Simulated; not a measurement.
## From HSE06 to G0W0: Bi2Te3 (Tellurobismuthite)

How far does one-shot GW move the HSE06 gap of Bi2Te3 (Tellurobismuthite)?

Main program and level: unnamed code; HSE06, then G0W0 on it, plane waves, PAW.

**Experimental background.**

- Gap 170 meV: fundamental gap, upper end of quoted experimental range; earlier experiments; bulk crystal (quoted in “Bulk Band Structure of Bi2Te3”, 2014, arxiv:1403.3050).

- Gap 145 meV: indirect bulk gap, separation between bulk valence band and bulk conduction band from ARPES; ARPES (He I, 21.2 eV); 300 K; film (10 quintuple layer MBE film, air-exposed for 5 min so that the conduction band is occupied) on BaF2 (111) (“Intrinsic conduction through topological surface states of insulating Bi2Te3 epitaxial thin films”, 2014, arxiv:1410.1356).

- Gap 175 ± 10 meV: direct gap in the mirror planes; Landau level spectroscopy, quoted from earlier work; film (quoted in “Electronic band structure of Sb2Te3”, 2023, arxiv:2312.07402).

- Gap 0.15 eV: experimental band gap, approximate, quoted from earlier work; bulk crystal (quoted in “Free-electron creation at the 60° twin boundary in Bi2Te3”, 2016, pmc:4990697).

- Gap 0.14 eV: indirect optical gap from Tauc plot; FTIR optical absorption; 300 K; ceramic (individual Bi2Te3) (“Metavalently bonded tellurides: the essence of improved thermoelectric performance in elemental Te”, 2024, pmc:11014947).

This is a selection; 1 further report is not listed.

Report form: the programs' logs are mostly left out.

In doubt: masses and optical values from hybrid runs of this build are listed as unsure (step 3), which bears on the screening that GW takes from such a start.

## Step 1: The structure

The structure is trigonal, space group R-3m (No. 166). Conventional cell: a = 4.386 Å, b = 4.386 Å, c = 30.497 Å, α = 90.00°, β = 90.00°, γ = 120.00°. Nearest to Bi lie 6 Te at 3.07 to 3.25 Å. Te has 6 Bi at 3.25 Å nearest. Nearest to Te lie 3 Bi at 3.07 Å. Farther neighbours and most contacts between anions are not listed.

Structure file:

```cif
data_structure
_symmetry_space_group_name_H-M 'P 1'
_symmetry_Int_Tables_number 1
_cell_length_a 10.4763
_cell_length_b 10.4763
_cell_length_c 10.4763
_cell_angle_alpha 24.166
_cell_angle_beta 24.166
_cell_angle_gamma 24.166
_cell_volume 169.36
loop_
_atom_site_label
_atom_site_type_symbol
_atom_site_fract_x
_atom_site_fract_y
_atom_site_fract_z
_atom_site_occupancy
Bi1 Bi 0.40000 0.40000 0.40000 1
Bi2 Bi 0.60000 0.60000 0.60000 1
Te3 Te 0.00000 0.00000 0.00000 1
Te4 Te 0.20950 0.20950 0.20950 1
Te5 Te 0.79050 0.79050 0.79050 1
```

The cell and positions come from the Crystallography Open Database and are kept as given unless a step says otherwise. Spin-orbit coupling is left out unless a step names it. The default PAW set here is soft_2. Its files were made with PBE.

## Step 2: The starting point: HSE06

HSE06 mixes in a quarter of exact exchange at short range. Exchange couples all pairs of k points, which makes a full band path dear, so levels are read on the mesh and at chosen points.

This step: DFT, HSE06, plane waves, PAW.

Input file input.yaml:

```yaml
crystal:
  lattice:
    - [2.193, 1.2661291403, 10.1656666667]
    - [-2.193, 1.2661291403, 10.1656666667]
    - [0.0, -2.5322582807, 10.1656666667]
  atoms:
    - { symbol: Bi, position: [0.4, 0.4, 0.4] }
    - { symbol: Bi, position: [0.6, 0.6, 0.6] }
    - { symbol: Te, position: [0.0, 0.0, 0.0] }
    - { symbol: Te, position: [0.2095, 0.2095, 0.2095] }
    - { symbol: Te, position: [0.7905, 0.7905, 0.7905] }
kpoints:
  mp_grid: { grid: [4, 4, 4] }
  band_path:
    path:
      - [0.0, 0.0, 0.0]
      - [0.5, 0.5, 0.5]
      - [0.8229916075, 0.1770083925, 0.5]
      - [0.5, -0.1770083925, 0.1770083925]
      - [0.5, 0.0, 0.0]
      - [0.3385041962, -0.3385041962, 0.0]
      - [0.6614958038, 0.0, 0.3385041962]
      - [0.5, 0.0, 0.5]
    npoints: 1
hamiltonian:
  xc: hse06
scf:
  occupations: { method: fixed }
  n_extra_bands: 5
output:
  forces: true
  stress: true
  eigenvalues: true
  write_density: true
  write_potential: true
  elf: true
  volumetric_format: npy
```

Command:

```
$ dft run input.yaml --threads 3 --pin off --max-ram 64512MiB --backend cuda --events-out ev --progress --plain --runs-dir out --devices 1 --max-vram 24GiB  # rebuilt from the run's record
```

Elapsed: 62 s, on 1 × NVIDIA H100 80GB HBM3 (shared by 3 runs) with 3 threads of AMD EPYC 7R13 (Zen 3), shared host; peak memory 3.4 GiB.

Numbers from this step:

```yaml
gap: 0.6415 eV
valence_top_at: Γ
conduction_bottom_at: Γ
least_direct_gap: 0.6415 eV
exact_exchange_fraction: 0.25
```

The gap is direct, at Γ.

Electrostatic potential energy in the ac plane of the conventional cell at fractional y = 0.000, with atoms of Bi and Te within 0.2 Å of it. With pseudopotentials it is smooth inside the atoms' cores, unlike the true potential.

Values in eV, 24 rows by 14 columns, each cell a mean:
```
  4   3  -1   4  10  11  11  11  11  11   8   1   1   4
 12  12  12  11  10   8   6   6   7   9  10  11  12  12
 13  13  13  12  11   9   8   7   8  10  11  12  13  13
 12  12  12  12  12  11  10  10  11  12  12  12  12  12
  5   4  -2   2  10  12  13  13  13  11   7  -1   1   5
  4   3  -2   3   9  10  10  10  10  10   7   0   0   4
 12  12  12  11  10   8   6   6   7   9  10  12  12  12
 13  13  13  12  11  10   9   8   9  11  12  13  13  13
  0   3   6   9  10  11  10  10  10  11  10   8   5   1
-23 -23 -20  -4   6  10  12  12  11   9   3 -12 -23 -23
 -2   0   5   8  10  10   9   9   9  10  10   7   2  -1
 13  13  13  13  12  11  10  10  11  12  12  13  13  13
 13  13  13  13  12  11  10   9  10  11  12  13  13  13
 -7  -5   1   7   9  10  10   9  10  10   9   4  -2  -6
-23 -22 -18  -4   7  10  12  12  11   9   3 -11 -21 -23
  5   7   9  10  11  10   9   9  10  11  11  10   8   6
 13  13  13  12  11  10   9   8   9  11  12  13  13  13
 11  11  11  11  10   8   6   6   7   9  10  11  11  11
  5   3  -3   1   9  11  11  11  11  10   6  -3   0   5
  4   3   0   5  10  12  13  13  13  12   8   1   1   4
 13  13  13  12  12  11  10   9  10  11  12  13  13  13
 13  13  13  12  11   9   8   7   8  10  11  12  13  13
 11  11  11  11  10   8   6   6   7   9  10  11  11  11
  5   4  -2   2   9  11  12  12  12  11   7  -2   1   5
```
Columns run along a (4.4 Å; values clipped at the 3rd and 97th percentile), rows up along c (30.5 Å), edges of the conventional cell, whose origin can differ from the input's. Atoms in or near the plane, at fractional coordinates: Bi at (0.00, 0.40), Bi at (0.00, 0.60), Te at (0.00, 0.00), Te at (0.00, 0.21), Te at (0.00, 0.79).

Valence density in the ac plane of the conventional cell at fractional y = 0.000, with atoms of Bi and Te within 0.2 Å of it. It is the smooth field of the valence electrons, not physical close to the nuclei.

Ten steps, logarithmic in the rise over the least value, from '0' (0.02 × 1e0 e/Å³) to '9' (7.37 × 1e0 e/Å³), each cell a mean:
```
97532111123468
11111222221111
00012233321000
11111122211111
98632100013479
98532211123468
11111222221111
00011223221000
43222222222234
98742111123589
54322222222234
00001122211000
00001222211000
65422222222346
98742111113589
32212222221223
00011222221000
11111222221111
98642111123479
87532100012468
00011222211000
00012233321000
11111222221111
98632111123479
```
Columns run along a (4.4 Å), rows up along c (30.5 Å), edges of the conventional cell, whose origin can differ from the input's. Atoms in or near the plane, at fractional coordinates: Bi at (0.00, 0.40), Bi at (0.00, 0.60), Te at (0.00, 0.00), Te at (0.00, 0.21), Te at (0.00, 0.79).

## Step 3: The quasiparticle correction

G0W0 replaces the xc potential by the self-energy, built once from these orbitals. Only a window of levels is corrected, while the sums run over the empty bands that the input names.

This step: G0W0 on HSE06, plane waves, PAW.

input.yaml, the sections that differ from step 2:

```yaml
kpoints:
  mp_grid: { grid: [4, 4, 4] }
scf:
  occupations: { method: fixed }
gw:
  n_empty_bands: 928
  ecut_chi: 180.0
  qp_bands: [v2, c2]
  qp_kpoints: band_edges
  screening: { model: contour_deformation }
# crystal, hamiltonian: as in step 2
# output: removed
```

It took 3.7 min on 1 × NVIDIA H100 80GB HBM3 (shared by 3 runs) with 3 threads; peak memory 4.5 GiB.

Numbers from this step:

```yaml
bands_summed: 967
rpa_eps_infinity_on_this_mesh_eigenvalues: 25.74, 29.82, 29.82
plane_waves_in_the_screening_matrix: 941
q_points_in_the_mesh: 64
g0w0_gap_on_the_mesh: 0.6491 eV
k_of_the_valence_top: 0, 0, 0
k_of_the_conduction_bottom: 0, 0, 0
starting_gap_on_the_mesh: 0.6414 eV
z_at_the_valence_top: 0.7723
z_at_the_conduction_bottom: 0.7871
least_direct_g0w0_gap_on_the_computed_points: 0.6491 eV
```

The gap on the mesh goes from 0.64 eV to 0.65 eV, a correction of +0.01 eV. Between the two edge states, bare exchange in place of the xc potential would open the gap by 3.19 eV, and correlation takes back 3.19 eV.

Limits: finite bands, cutoff and mesh; mesh may overstate the screening; no spin-orbit coupling. v1 is the top filled band, c1 the lowest empty one. The levels before and after the correction (eV, zero at the valence-band top of each column):

|  | conduction bottom | valence top |
| --- | --- | --- |
| HSE06 | 0.64 | 0.00 |
| G0W0 | 0.65 | 0.00 |

|  | level | occupation | energy (eV) |
| --- | --- | --- | --- |
| HSE06 | Γ v2 | 2 | -1.048 |
| HSE06 | Γ v1 | 2 | 0.000 |
| HSE06 | Γ c1 | 0 | 0.641 |
| HSE06 | Γ c2 | 0 | 0.927 |
| G0W0 | Γ v2 | 2 | -0.978 |
| G0W0 | Γ v1 | 2 | 0.000 |
| G0W0 | Γ c1 | 0 | 0.649 |
| G0W0 | Γ c2 | 0 | 0.968 |

How the two edges are built up, in eV (the quasiparticle level is the starting level plus Σx plus Σc less Vxc):

```
 run               edge  start      Σx     Σc     Vxc     Z    QP
G0W0        valence top   9.07  -14.79  -0.01  -14.54  0.77  8.81
G0W0  conduction bottom   9.71   -9.69  -3.20  -12.64  0.79  9.46
```

For a hybrid start, Vxc holds its share of exact exchange.

## Step 4: What came out

| Quantity | Value |
| --- | --- |
| HSE06 gap | 0.64 eV, direct |
| G0W0 gap on the mesh | 0.65 eV, from k = Γ to k = Γ |
| GW settings | 4×4×4 mesh, 928 empty bands, screening to 180 eV |
| known limits | not at the basis limit; mesh may overstate the screening; no spin-orbit coupling |

The correction moves the gap on the mesh from 0.64 eV to 0.65 eV (+0.01 eV): the valence edge shifts by −0.26 eV and the conduction edge by −0.25 eV on the run's own scale. Z is 0.77 and 0.79 at the edges, as usual for well-defined quasiparticles. The GW step took 3.7 min, about 3.6 times the 62 s of the HSE06 step. Bands and cutoff are finite, so the gap is not at the basis limit. The miss can reach some tenths of an eV and take either sign; the mesh is an error of its own. Against experiment, by G0W0@HSE06: the gap of 0.65 eV lies +0.48 eV from the measured 170 meV (kind not stated, quoted 2014); the gap of 0.65 eV lies +0.50 eV from the measured 145 meV (indirect, 300 K, on BaF2 (111), 2014); the direct gap of 0.65 eV lies +0.47 eV from the measured 175 ± 10 meV (direct, quoted 2023); the gap of 0.65 eV lies +0.50 eV from the measured 0.15 eV (kind not stated, quoted 2016); the gap of 0.65 eV lies +0.51 eV from the measured 0.14 eV (indirect, 300 K, 2024). An exciton line or allowed optical edge lies below the quasiparticle gap by the binding energy; a forbidden edge can push the onset above it. The calculation has static nuclei and no excitons; a measured gap holds zero-point and thermal motion, which mostly lowers it. With atoms this heavy the missing spin-orbit coupling can matter too. Where an edge is built on 6p states of lead, bismuth or thallium, scalar-relativistic gaps usually stand too wide, by a few tenths to over one eV. The RPA ε∞ on this mesh reaches over 25; with a narrow direct gap a coarse mesh can overstate it, and the correction is then too small.

[Paths, hosts, dates, memory and timing lines, banners, echoed tables and standing remarks are left out of the program output.]

[Logs are printed without paths, hosts, clocks, repeated set-up lines and the standing remarks that a program may print on its own settings, such as how far it seeks lower states.]

[Runs of the session that timed out or met a known fault of the program may be left out.]

[Cells called generated may have been cut or substituted from an entry of the Crystallography Open Database or the Materials Project.]

[Hosts, paths, dates, database ids (printed as entryN), source tags and the programs' standing remarks are cut or masked in the printed files.]
